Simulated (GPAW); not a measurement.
# How the functional moves the magnetism of Fe3Ge, part 2 of 2

Two starts of Fe3Ge are run at each set of the functional. What moves?

GPAW 26.7.0; several functionals; plane waves with GPAW's PAW setups, scalar-relativistic.

So far, largest spin moment in the augmentation sphere (μB): step 2 (rung 1 (LDA), start ferro +++) 2.10; step 4 (rung 2 (revPBE), start ferro +++) 2.23; step 5 (rung 2 (revPBE), start antiferro q=(0,1/2,1/2) +-+-+-) 2.15; step 6 (rung 3 (PBE), start ferro +++) 2.20; step 7 (rung 3 (PBE), start antiferro q=(0,1/2,1/2) +-+-+-) 2.12.

**8. Set 4 (RPBE), start ferro +++**

Level of this step: RPBE; plane waves with GPAW's PAW setups, scalar-relativistic (GPAW).

File order1.py:

```python
import json
import numpy as np
from ase import Atoms
from ase.parallel import paropen, parprint
from gpaw import GPAW

atoms = Atoms(['Fe', 'Fe', 'Fe', 'Ge'],
    cell=[[3.66050052, 0.0, 0.0],
         [0.0, 3.66050052, 0.0],
         [0.0, 0.0, 3.66050052]],
    scaled_positions=[[0.0, 0.5, 0.5],
         [0.5, 0.5, 0.0],
         [0.5, 0.0, 0.5],
         [0.0, 0.0, 0.0]],
    pbc=True,
    magmoms=[2.8, 2.8, 2.8, 0.0])
atoms.calc = GPAW(mode={'name': 'pw', 'ecut': 550},
    xc='RPBE',
    kpts={'size': (8, 8, 8), 'gamma': True},
    occupations={'name': 'fermi-dirac', 'width': 0.05},
    convergence={'density': 0.001, 'energy': 1e-05},
    maxiter=200,
    symmetry={'tolerance': 1e-4},
    txt='order1.txt')
e = atoms.get_potential_energy(force_consistent=True)
res = {'free_energy': e, 'energy_sigma0': atoms.get_potential_energy(), 'fermi_energy': atoms.calc.get_fermi_level()}
res['moments'] = atoms.get_magnetic_moments().tolist()
res['total'] = atoms.get_magnetic_moment()
parprint('site moments (muB):', np.round(res['moments'], 3))
parprint(f"total moment: {res['total']:.3f} muB")
parprint(f'free energy: {e:.6f} eV')
atoms.calc.write('order1.gpw')
with paropen('results.json', 'w') as f:
    json.dump(res, f)
```

The run is started by

```sh
$ OMP_NUM_THREADS=1 mpirun -n 2 gpaw python order1.py > order1.log
```

What it wrote:

```text
site moments (muB): [ 2.236  2.236  2.236 -0.083]
total moment: 6.573 muB
free energy: -30.185952 eV

--- order1.txt ---
Input parameters:
  mode=PW(ecut=550),
  convergence={'density': 0.001, 'energy': 1e-05},
  kpts=MonkhorstPack(size=(8, 8, 8), gamma=True),
  maxiter=200,
  occupations=Occupations(name='fermi-dirac', width=0.05),
  symmetry=Symmetry(tolerance=0.0001),
  xc=XC(name='RPBE')

[...]
|         10 |         9.411 |     1.000 |        11.237 |     0.004 |
[...]
|         19 |        13.939 |     0.000 |        15.153 |     0.000 |
|         20 |        17.429 |     0.000 |        18.566 |     0.000 |
|         21 |        17.429 |     0.000 |        18.566 |     0.000 |
|        ... |               |           |               |           |
|         25 |        23.525 |     0.000 |        24.026 |     0.000 |

No gap
No difference between direct/indirect transitions

[key lines of the parts left out:]
Free energy:     -30.185952
Converged in 11 steps
dipole moment: (-20.748923, -20.748923, -20.748923)  # |e|*Ang
Fermi level: 10.960
```

Wall time 18 s (2 MPI ranks of Arm Neoverse V2, shared host); peak memory 0.39 GiB.

This step gave:

| Quantity | Value |
| --- | --- |
| magnetization | 6.573 μB |
| final state | ferromagnetic |
| largest moment | 2.236 μB |

The largest moment moves by +0.03 μB from set 3, at 1.0 times its CPU time.

**9. Set 4 (RPBE), start antiferro q=(0,1/2,1/2) +-+-+-**

File order2.py:

```python
import json
import numpy as np
from ase import Atoms
from ase.parallel import paropen, parprint
from gpaw import GPAW

atoms = Atoms(['Fe', 'Fe', 'Fe', 'Fe', 'Fe', 'Fe', 'Ge', 'Ge'],
    cell=[[3.66050052, 0.0, 0.0],
         [0.0, 7.32100104, 0.0],
         [0.0, 3.66050052, 3.66050052]],
    scaled_positions=[[0.0, 0.0, 0.5],
         [0.0, 0.5, 0.5],
         [0.5, 0.25, 0.0],
         [0.5, 0.75, 0.0],
         [0.5, 0.75, 0.5],
         [0.5, 0.25, 0.5],
         [0.0, 0.0, 0.0],
         [0.0, 0.5, 0.0]],
    pbc=True,
    magmoms=[2.8, -2.8, 2.8, -2.8, 2.8, -2.8, 0.0, 0.0])
atoms.calc = GPAW(mode={'name': 'pw', 'ecut': 550},
    xc='RPBE',
    kpts={'size': (8, 4, 8), 'gamma': True},
    occupations={'name': 'fermi-dirac', 'width': 0.05},
    convergence={'density': 0.001, 'energy': 1e-05},
    maxiter=200,
    symmetry={'tolerance': 1e-4},
    txt='order2.txt')
e = atoms.get_potential_energy(force_consistent=True)
res = {'free_energy': e, 'energy_sigma0': atoms.get_potential_energy(), 'fermi_energy': atoms.calc.get_fermi_level()}
res['moments'] = atoms.get_magnetic_moments().tolist()
res['total'] = atoms.get_magnetic_moment()
parprint('site moments (muB):', np.round(res['moments'], 3))
parprint(f"total moment: {res['total']:.3f} muB")
parprint(f'free energy: {e:.6f} eV')
atoms.calc.write('order2.gpw')
with paropen('results.json', 'w') as f:
    json.dump(res, f)
```

The run is started by

```sh
$ OMP_NUM_THREADS=1 mpirun -n 2 gpaw python order2.py > order2.log
```

What it wrote:

```text
site moments (muB): [ 2.156 -2.156  2.081 -2.081  2.081 -2.081 -0.003  0.003]
total moment: 0.000 muB
free energy: -59.462352 eV

--- order2.txt ---
Input parameters:
  mode=PW(ecut=550),
  convergence={'density': 0.001, 'energy': 1e-05},
  kpts=MonkhorstPack(size=(8, 4, 8), gamma=True),
  maxiter=200,
  occupations=Occupations(name='fermi-dirac', width=0.05),
  symmetry=Symmetry(tolerance=0.0001),
  xc=XC(name='RPBE')
[...]
|         23 |         9.687 |     1.000 |         9.687 |     1.000 |
[...]
|         33 |        11.698 |     0.000 |        11.698 |     0.000 |
|         34 |        11.740 |     0.000 |        11.740 |     0.000 |
|         35 |        11.914 |     0.000 |        11.914 |     0.000 |
|        ... |               |           |               |           |
|         37 |        12.701 |     0.000 |        12.701 |     0.000 |

No gap
No difference between direct/indirect transitions


[key lines of the parts left out:]
Free energy:     -59.462352
Converged in 24 steps
dipole moment: (-41.529180, -83.007941, -41.478876)  # |e|*Ang
Fermi level: 10.721
```

Run time: 5.7 min. Hardware: 2 MPI ranks; peak memory 0.83 GiB.

Numbers from this step:

| Quantity | Value |
| --- | --- |
| magnetization | 0 μB |
| final state | antiferromagnetic |
| largest moment | 2.156 μB |

This start lies +151.6 meV a seeded atom from the first, a change of +7.6 meV since set 3; its largest moment is 2.16 μB.

**10. Set 5 (TPSS), start ferro +++**

order1.py is the script of step 8 with these lines changed:

```diff
@@ -17,3 +17,3 @@
 atoms.calc = GPAW(mode={'name': 'pw', 'ecut': 550},
-    xc='RPBE',
+    xc='TPSS',
     kpts={'size': (8, 8, 8), 'gamma': True},
@@ -22,2 +22,3 @@
     maxiter=200,
+    eigensolver='davidson',
     symmetry={'tolerance': 1e-4},
```

The run is started by

```sh
$ OMP_NUM_THREADS=1 mpirun -n 2 gpaw python order1.py > order1.log
```

What it wrote:

```text
site moments (muB): [ 2.233  2.233  2.233 -0.088]
total moment: 6.589 muB
free energy: -61.831404 eV

--- order1.txt ---
Input parameters:
  mode=PW(ecut=550),
  convergence={'density': 0.001, 'energy': 1e-05},
  eigensolver=Davidson(niter=2),
  kpts=MonkhorstPack(size=(8, 8, 8), gamma=True),
  maxiter=200,
  occupations=Occupations(name='fermi-dirac', width=0.05),
  symmetry=Symmetry(tolerance=0.0001),
[...]
|         10 |         9.191 |     1.000 |        11.177 |     0.001 |
[...]
|         19 |        13.742 |     0.000 |        15.079 |     0.000 |
|         20 |        17.231 |     0.000 |        18.433 |     0.000 |
|         21 |        17.231 |     0.000 |        18.433 |     0.000 |
|        ... |               |           |               |           |
|         25 |        23.321 |     0.000 |        23.871 |     0.000 |

No gap
No difference between direct/indirect transitions

[key lines of the parts left out:]
Free energy:     -61.831404
Converged in 15 steps
dipole moment: (-20.835859, -20.835859, -20.835859)  # |e|*Ang
Fermi level: 10.801
```

Wall time 43 s (2 MPI ranks); peak memory 0.58 GiB; 85 s of CPU time.

This step gave:

```yaml
magnetization: 6.589 μB
final_state: ferromagnetic
largest_moment: 2.233 μB
```

The largest moment is that of set 4, at 2.3 times its CPU time.

**11. Set 5 (TPSS), start antiferro q=(0,1/2,1/2) +-+-+-**

order2.py is the script of step 9 with these lines changed:

```diff
@@ -21,3 +21,3 @@
 atoms.calc = GPAW(mode={'name': 'pw', 'ecut': 550},
-    xc='RPBE',
+    xc='TPSS',
     kpts={'size': (8, 4, 8), 'gamma': True},
@@ -26,2 +26,3 @@
     maxiter=200,
+    eigensolver='davidson',
     symmetry={'tolerance': 1e-4},
```

The run is started by

```sh
$ OMP_NUM_THREADS=1 mpirun -n 2 gpaw python order2.py > order2.log
```

What it wrote:

```text
site moments (muB): [ 2.148 -2.148  2.092 -2.092  2.092 -2.092 -0.003  0.003]
total moment: -0.000 muB
free energy: -122.661112 eV

--- order2.txt ---
Input parameters:
  mode=PW(ecut=550),
  convergence={'density': 0.001, 'energy': 1e-05},
  eigensolver=Davidson(niter=2),
  kpts=MonkhorstPack(size=(8, 4, 8), gamma=True),
  maxiter=200,
  occupations=Occupations(name='fermi-dirac', width=0.05),
[...]
|         23 |         9.523 |     1.000 |         9.523 |     1.000 |
[...]
|         33 |        11.511 |     0.000 |        11.511 |     0.000 |
|         34 |        11.625 |     0.000 |        11.625 |     0.000 |
|         35 |        11.729 |     0.000 |        11.729 |     0.000 |
|        ... |               |           |               |           |
|         37 |        12.536 |     0.000 |        12.536 |     0.000 |

No gap
No difference between direct/indirect transitions


[key lines of the parts left out:]
Free energy:    -122.661112
Converged in 29 steps
dipole moment: (-41.706265, -83.362905, -41.656750)  # |e|*Ang
Fermi level: 10.575
```

Wall time 15 min (2 MPI ranks); peak memory 1.1 GiB.

Read from the output:

```yaml
magnetization: 0 μB
final_state: antiferromagnetic
largest_moment: 2.148 μB
```

This start lies +166.9 meV a seeded atom from the first, a change of +15.4 meV since set 4; its largest moment is 2.15 μB.

**12. An attempt with other settings**

A slip in the input shows what the program catches and what it lets pass.

File run.py:

```python
import json
import numpy as np
from ase import Atoms
from ase.parallel import paropen, parprint
from gpaw import GPAW

atoms = Atoms(['Fe', 'Fe', 'Fe', 'Ge'],
    cell=[[3.66050052, 0.0, 0.0],
         [0.0, 3.66050052, 0.0],
         [0.0, 0.0, 3.66050052]],
    scaled_positions=[[0.0, 0.5, 0.5],
         [0.5, 0.5, 0.0],
         [0.5, 0.0, 0.5],
         [0.0, 0.0, 0.0]],
    pbc=True,
    magmoms=[2.8, 2.8, 2.8, 0.0])
atoms.calc = GPAW(mode={'name': 'pw', 'ecut': 550},
    xc='PBE',
    kpts={'size': (8, 8, 8), 'gamma': True},
    occupation={'name': 'fermi-dirac', 'width': 0.05},
    convergence={'density': 0.001, 'energy': 1e-05},
    maxiter=75,
    symmetry={'tolerance': 1e-4},
    txt='run.txt')
e = atoms.get_potential_energy(force_consistent=True)
res = {'free_energy': e, 'energy_sigma0': atoms.get_potential_energy(), 'fermi_energy': atoms.calc.get_fermi_level()}
res['moments'] = atoms.get_magnetic_moments().tolist()
res['total'] = atoms.get_magnetic_moment()
parprint('site moments (muB):', np.round(res['moments'], 3))
parprint(f"total moment: {res['total']:.3f} muB")
parprint(f'free energy: {e:.6f} eV')
atoms.calc.write('run.gpw')
with paropen('results.json', 'w') as f:
    json.dump(res, f)
```

The run is started by

```sh
$ OMP_NUM_THREADS=1 mpirun -n 2 gpaw python run.py > run.log
```

What it wrote:

```text
TypeError: GPAW() got an unexpected keyword argument 'occupation'
```

Wall time 11 s (2 MPI ranks); peak memory 0.26 GiB.

The input was rejected at the start.

The program's message: “TypeError: GPAW() got an unexpected keyword argument 'occupation'”

A key was misspelt on purpose.

The name must match the manual letter for letter.

**13. The sets together**

List, by row:

```tsv
set	functional	state from the first start	state from the second start	second less first (meV a seeded atom)	moment, first (μB)	moment, second (μB)	CPU time (s)
1	LDA	ferromagnetic	antiferromagnetic	114.4	2.1	1.991	828.3
2	revPBE	ferromagnetic	antiferromagnetic	149.5	2.227	2.146	686
3	PBE	ferromagnetic	antiferromagnetic	144	2.203	2.116	684.7
4	RPBE	ferromagnetic	antiferromagnetic	151.6	2.236	2.156	725
5	TPSS	ferromagnetic	antiferromagnetic	166.9	2.233	2.148	1839
```

**14. Summary of results**

* range of the moment in the table, first start: 2.10 to 2.24 μB
* range of CPU time: 11 min to 31 min
* range of the energy difference: 114 to 167 meV a seeded atom

In words: For the first start the functionals give moments from 2.10 to 2.24 μB and energy differences from 114 to 167 meV a seeded atom; all use the same cell, so differences in their own lattice constants don't enter. The first start ends lower on every set of the table. The other start's moment moves more, from 2.0 to 2.16 μB.

[Logs and program files are shortened in this print: banners, set-up blocks, solver, clock and traceback lines can be left out without a mark of their own.]

[Logs are printed without paths, hosts, clocks, repeated set-up lines and the standing remarks that a program may print on its own settings, such as how far it seeks lower states.]

[Hosts, paths, dates, database ids (printed as entryN), source tags and the programs' standing remarks are cut or masked in the printed files.]

[Where a cell is said to come from a database of computed structures, the database is the Materials Project.]
